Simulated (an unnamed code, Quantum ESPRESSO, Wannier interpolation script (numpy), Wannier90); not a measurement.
# InHg: intrinsic spin Hall effect, part 2 of 2

Wanted: a Wannier model of InHg with spin–orbit coupling and its spin Hall conductivity.

Quantum ESPRESSO and Wannier90; PBE, plane waves, spinors with spin–orbit coupling; Wannier interpolation.

So far. Step 2 (SCF on spinors): The run, held to time reversal, converged; its Fermi energy lies at 13.18 eV on this program's zero.

### 7. Check of the interpolation

Level of this step: PBE plane-wave DFT on spinors with spin-orbit coupling, PseudoDojo norm-conserving fully relativistic potentials; Wannier interpolation (Wannier90).

Before any sum the model is held against the path.

w.win

```
(the same file with)
geninterp = true
```

Command:

```console
OMP_NUM_THREADS=1 postw90.x w > geninterp.out
```

Output:

```text
[excerpt: banners, tables of k-points and intermediate centres left out]
                                    SYSTEM
                                    ------
                              Lattice Vectors (Ang)
                    a_1     1.796000   1.036921   4.357333
                    a_2    -1.796000   1.036921   4.357333
                    a_3     0.000000  -2.073842   4.357333
                   Unit Cell Volume:      48.68824  (Ang^3)
                        Reciprocal-Space Vectors (Ang^-1)
                    b_1     1.749216   1.009911   0.480660
                    b_2    -1.749216   1.009911   0.480660
                    b_3    -0.000000  -2.019821   0.480660
 *----------------------------------------------------------------------------*
 |   Site       Fractional Coordinate          Cartesian Coordinate (Ang)     |
 +----------------------------------------------------------------------------+
 | in   1   0.50000   0.50000   0.50000   |    0.00000  -0.00000   6.53600    |
 | hg   1   0.00000   0.00000   0.00000   |    0.00000   0.00000   0.00000    |
 *----------------------------------------------------------------------------*
 *-------------------------------- POSTW90 -----------------------------------*
 |  Number of Wannier Functions               :                26             |
 |  Number of electrons per state             :                 1             |
 |  Scissor shift applied to conduction bands :             0.000             |
 |  Number of valence bands                   :       not defined             |
 |  Fermi energy (eV)                         :             0.000             |
 |  Output verbosity (1=low, 5=high)          :                 1             |
 |  Timing Level (1=low, 5=high)              :                 1             |
[... cut ...]
 *----------------------------------------------------------------------------*
 *----------------------------------------------------------------------------*
 *------------------------Generic Band Interpolation--------------------------*
 |  Compute Properties at given k-points      :                 T             |
 |  Calculate band gradients                  :                 F             |
 |  Write data into a single file             :                 T             |
 *----------------------------------------------------------------------------*
 *---------------------------------- K-MESH ----------------------------------*
 +----------------------------------------------------------------------------+
 |                    Distance to Nearest-Neighbour Shells                    |
 |                    ------------------------------------                    |
 |          Shell             Distance (Ang^-1)          Multiplicity         |
 |          -----             -----------------          ------------         |
 +----------------------------------------------------------------------------+
 | The b-vectors are chosen automatically                                     |
 | The following shells are used:                       1,  2                 |
 +----------------------------------------------------------------------------+
 |                        Shell   # Nearest-Neighbours                        |
 |                        -----   --------------------                        |
 |                          1               2                                 |
 |                          2               6                                 |
 +----------------------------------------------------------------------------+
 | Completeness relation is fully satisfied [Eq. (B1), PRB 56, 12847 (1997)]  |
 +----------------------------------------------------------------------------+
 |                  b_k Vectors (Ang^-1) and Weights (Ang^2)                  |
 |                  ----------------------------------------                  |
 |            No.         b_k(x)      b_k(y)      b_k(z)        w_b           |
 |            ---        --------------------------------     --------        |
 +----------------------------------------------------------------------------+
 |                           b_k Directions (Ang^-1)                          |
 |                           -----------------------                          |
 |            No.           x           y           z                         |
 |            ---        --------------------------------                     |
 +----------------------------------------------------------------------------+
 Reading restart information from file w.chk :
 written on   at 19:56:52 ... done
 *---------------------------------------------------------------------------*
 |                      Generic Band Interpolation routines                  |
 *---------------------------------------------------------------------------*
 |                                All done.                                  |
 *---------------------------------------------------------------------------*
 *===========================================================================*
 *===========================================================================*
 All done: postw90 exiting
```

Hardware: 1 MPI rank of Arm Neoverse V1, shared host.

Wannier model against the run's bands. The electronic bands at the labelled points (eV, zero at the Fermi level; # counts the bands kept):

| point | #3 | #4 | #5 | #6 | #7 | #8 | #9 | #10 |
| --- | --- | --- | --- | --- | --- | --- | --- | --- |
| Γ | -1.15 | -1.15 | 0.55 | 0.55 | 5.87 | 5.87 | 6.69 | 6.69 |
| halfway | -4.39 | -4.39 | 4.87 | 4.87 | 6.61 | 6.61 | 7.25 | 7.25 |
| T | -6.47 | -6.47 | 7.83 | 7.83 | 8.33 | 8.33 | 8.34 | 8.34 |
| halfway | -5.51 | -5.51 | 1.92 | 1.92 | 2.17 | 2.17 | 7.63 | 7.63 |
| H2 | -2.80 | -2.80 | -1.82 | -1.82 | -1.29 | -1.29 | 4.05 | 4.05 |
| halfway | -2.97 | -2.97 | -1.99 | -1.99 | 0.30 | 0.30 | 1.33 | 1.33 |
| H0 | -2.80 | -2.80 | -1.82 | -1.82 | -1.29 | -1.29 | 4.05 | 4.05 |
| halfway | -4.11 | -4.11 | 1.19 | 1.19 | 1.88 | 1.88 | 2.56 | 2.56 |
| L | -4.34 | -4.34 | 1.90 | 1.90 | 2.09 | 2.09 | 5.32 | 5.32 |
| halfway | -1.10 | -1.10 | 1.30 | 1.30 | 2.59 | 2.59 | 5.63 | 5.63 |
| Γ | -1.15 | -1.15 | 0.55 | 0.55 | 5.87 | 5.87 | 6.69 | 6.69 |

The same for DFT:

| point | #3 | #4 | #5 | #6 | #7 | #8 | #9 | #10 |
| --- | --- | --- | --- | --- | --- | --- | --- | --- |
| Γ | -1.15 | -1.15 | 0.55 | 0.55 | 5.84 | 5.84 | 6.65 | 6.65 |
| T | -6.47 | -6.47 | 7.22 | 7.22 | 7.37 | 7.37 | 7.71 | 7.71 |
| H2 | -2.79 | -2.79 | -1.78 | -1.78 | -1.25 | -1.25 | 3.80 | 3.80 |
| H0 | -2.79 | -2.79 | -1.78 | -1.78 | -1.25 | -1.25 | 3.80 | 3.80 |
| L | -4.40 | -4.40 | 1.78 | 1.78 | 2.04 | 2.04 | 5.17 | 5.17 |
| Γ | -1.15 | -1.15 | 0.55 | 0.55 | 5.84 | 5.84 | 6.65 | 6.65 |

This step gave:

```
miss along the path near the Fermi energy, r.m.s.  : 0.0666 eV
miss along the path near the Fermi energy, largest : 0.1608 eV
```

### 8. Sums over the zone

Now the model is summed over the zone. Several meshes show the convergence; the finer ones use the symmetry of the state to skip equivalent points.

A script takes Wannier90's subspace and gauge as they are, with no iterations of its own, and reads the exact spin matrices. Pairs of states closer than 0.02 eV are damped in the spin and orbital sums (the key broadening serves the optics alone). Meshes are rounded to multiples of the Wannier mesh, and the results are averaged over the point group, which imposes its zeros and equalities. 

berry.in

```
seed = w
model = wannier90
reduce_mesh = true
fermi_energy = 13.17843
temperature = 300
threads = 2
electrons = 15
meshes = 20 20 20  45 45 45  70 70 70
outer_window = 3.19 36.11
frozen_window = 3.19 16.18
broadening = 0.2
```

Command:

```console
python berry.py berry.in
```

Output:

```text
Wannier interpolation of Berry-phase quantities

 bands 54, functions 26, k-points 125 (5 5 5), neighbours 8
 states in the outer window: 44 to 52; frozen: 14 to 20
 subspace: Omega_I = 28.8306 A^2 [...]; least singular value of the projections 3.13e-01; [...]; share on the trial orbitals 0.9664
 total spread 46.4292 A^2
   n      centre (A)                     spread (A^2)
   1    0.0000    0.0000    6.5360     2.0279
   2    0.0000    0.0000    6.5360     2.0279
   3    0.0000    0.0000    6.5360     2.3403
   4    0.0000    0.0000    6.5360     2.3403
   5    0.0000    0.0000    6.5360     2.5781
   6    0.0000    0.0000    6.5360     2.5781
[...]
sums are averaged over 24 operations of the point group (12 with time reversal)
 Fermi level of the model for 15 electrons at 300 K: 13.0211 eV (-157 meV from the typed one)
 model ready after 6 s

 anomalous Hall conductivity at the Fermi level (S/cm)
   mesh            T = 0: yz          zx          xy    |  T: yz          zx          xy       seconds   points summed
   20   20   20          0.0         0.0         0.0  |         0.0         0.0         0.0       5.8      8000
   45   45   45          0.0         0.0         0.0  |         0.0         0.0         0.0       7.7     10625
   70   70   70          0.0         0.0         0.0  |         0.0         0.0         0.0      25.4     36000
 mesh 20 20 20: spin Hall z:xy x:yz y:zx     151.8     242.9     209.5; orbital     619.6    -240.1     917.6; Nernst   0.000   0.000   0.000
 mesh 45 45 45: spin Hall z:xy x:yz y:zx     134.4     227.2     196.9; orbital     594.5    -220.1     927.0; Nernst   0.000   0.000   0.000
 mesh 70 70 70: spin Hall z:xy x:yz y:zx     143.3     233.3     201.7; orbital     583.7    -267.2     914.1; Nernst   0.000   0.000   0.000
 largest part removed by the averaging on the shifted mesh 20 20 20 (noise of model and mesh): ahc 0, shc 47, ohc 66

 at the Fermi level, T = 300 K: states below 15.001, density of states 0.817 /eV a cell
[...]
plasma energies xx yy zz (eV):    9.091    9.091    9.220
[...]
spin Hall conductivity ((hbar/e) S/cm); rows current, columns field
   x        21.7        0.0        0.0
             0.0      -21.7      233.3
             0.0     -201.7        0.0
   y         0.0      -21.7     -233.3
           -21.7        0.0        0.0
           201.7        0.0        0.0
   z         0.0      143.3        0.0
          -143.3        0.0        0.0
             0.0        0.0        0.0
 orbital (atom-centred) Hall conductivity ((hbar/e) S/cm); rows current, columns field
   x        33.0        0.0        0.0
             0.0      -33.0     -267.2
             0.0     -914.1        0.0
   y         0.0      -33.0      267.2
           -33.0        0.0        0.0
           914.1        0.0        0.0
   z         0.0      583.7        0.0
          -583.7        0.0        0.0
             0.0        0.0        0.0
[...]
done after 45 s
```

It took 46 s on 2 threads; peak memory 0.35 GiB; 88 s of CPU time.

The model misses the run's bands near the Fermi energy by more than 50 meV r.m.s. or 400 meV, so its sums are not taken as properties.

Read from the output:

```yaml
least_singular_value_of_the_projections: 0.3135
miss_along_the_path_near_the_fermi_energy_r_m_s: 0.0666 eV
miss_along_the_path_near_the_fermi_energy_largest: 0.1608 eV
```

### 9. Spin Hall conductivity by postw90

postw90 gives one component by its own formula, as a check of size and sign.

w.win

```
(the same file with)
berry = true
berry_task = shc
shc_method = qiao
berry_kmesh = 20 20 20
shc_alpha = 3
shc_beta = 1
shc_gamma = 2
kubo_adpt_smr = false
kubo_smr_fixed_en_width = 0.02
fermi_energy_min = 12.1784
fermi_energy_max = 14.1784
fermi_energy_step = 0.1
```

Command:

```console
OMP_NUM_THREADS=1 mpirun -n 2 postw90.x w > shc.out
```

Output:

```text
[excerpt: banners, tables of k-points and intermediate centres left out]
                                    SYSTEM
                                    ------
                              Lattice Vectors (Ang)
                    a_1     1.796000   1.036921   4.357333
                    a_2    -1.796000   1.036921   4.357333
                    a_3     0.000000  -2.073842   4.357333
                   Unit Cell Volume:      48.68824  (Ang^3)
                        Reciprocal-Space Vectors (Ang^-1)
                    b_1     1.749216   1.009911   0.480660
                    b_2    -1.749216   1.009911   0.480660
                    b_3    -0.000000  -2.019821   0.480660
 *----------------------------------------------------------------------------*
 |   Site       Fractional Coordinate          Cartesian Coordinate (Ang)     |
 +----------------------------------------------------------------------------+
 | in   1   0.50000   0.50000   0.50000   |    0.00000  -0.00000   6.53600    |
 | hg   1   0.00000   0.00000   0.00000   |    0.00000   0.00000   0.00000    |
 *----------------------------------------------------------------------------*
 *-------------------------------- POSTW90 -----------------------------------*
 |  Number of Wannier Functions               :                26             |
 |  Number of electrons per state             :                 1             |
 |  Scissor shift applied to conduction bands :             0.000             |
 |  Number of valence bands                   :       not defined             |
 |  Fermi energy     :      21 steps from   12.178 to   14.178 eV             |
 |  Output verbosity (1=low, 5=high)          :                 1             |
 |  Timing Level (1=low, 5=high)              :                 1             |
[... cut ...]
 +----------------------------------------------------------------------------+
 | Completeness relation is fully satisfied [Eq. (B1), PRB 56, 12847 (1997)]  |
 +----------------------------------------------------------------------------+
 |                  b_k Vectors (Ang^-1) and Weights (Ang^2)                  |
 |                  ----------------------------------------                  |
 |            No.         b_k(x)      b_k(y)      b_k(z)        w_b           |
 |            ---        --------------------------------     --------        |
 +----------------------------------------------------------------------------+
 |                           b_k Directions (Ang^-1)                          |
 |                           -----------------------                          |
 |            No.           x           y           z                         |
 |            ---        --------------------------------                     |
 +----------------------------------------------------------------------------+
 Reading restart information from file w.chk :
 written on   at 19:56:52 ... done
 Reading overlaps from w.mmn in get_AA_R
 Reading spin matrices from w.spn in get_SS_R : Created
 Reading spin matrices from w.spn in get_SHC_R : Created
 Reading overlaps from w.mmn in get_SHC_R
 Properties calculated in module  b e r r y
   * Spin Hall Conductivity
     Qiao's SHC (Phys.Rev.B 98.214402)
     Fermi energy scan
 Calculation started
 Interpolation grid: 20 20 20
 Using fixed smearing
       fixed smearing width    0.020 eV
 Output data files related to Spin Hall conductivity:
   * w-shc-fermiscan.dat
 All done: postw90 exiting
```

T = 0 K, mesh [20, 20, 20]. The spin Hall conductivity, y:zx by shift of the Fermi energy, zero at the Fermi energy typed for the model:

| shift of the Fermi energy (eV) | spin Hall conductivity, y:zx ((hbar/e) S/cm) |
| --- | --- |
| -1.000 | 232 |
| -0.900 | 249 |
| -0.800 | 274 |
| -0.700 | 251 |
| -0.600 | 218 |
| -0.500 | 672 |
| -0.400 | 662 |
| -0.300 | 129 |
| -0.200 | 155 |
| -0.100 | 189 |
| 0.000 | 234 |
| 0.100 | 231 |
| 0.200 | 653 |
| 0.300 | 638 |
| 0.400 | 360 |
| 0.500 | 125 |
| 0.600 | 111 |
| 0.700 | 95.4 |
| 0.800 | 74 |
| 0.900 | 56.4 |
| 1.000 | 51.3 |

The scan is centred on the Fermi energy typed for the model. At zero temperature and on this coarse mesh it is a rough check.

### 10. Outcome

| Item | Value |
| --- | --- |
| Hall conductivities | none obtained |

**Reading.** No Hall value is taken from this chain: the model missed its limits, as told above.

[Logs and program files are shortened in this print: banners, set-up blocks, solver, clock and traceback lines can be left out without a mark of their own.]

[Logs are printed without paths, hosts, clocks, repeated set-up lines and the standing remarks that a program may print on its own settings, such as how far it seeks lower states.]

[Hosts, paths, dates, database ids (printed as entryN), source tags and the programs' standing remarks are cut or masked in the printed files.]

[Where a cell is said to come from a database of computed structures, the database is the Materials Project.]

[Lattice constants of own cells that a recipe calls measured were typed without a cited source.]

[This study's Quantum ESPRESSO runs used version 7.5.]
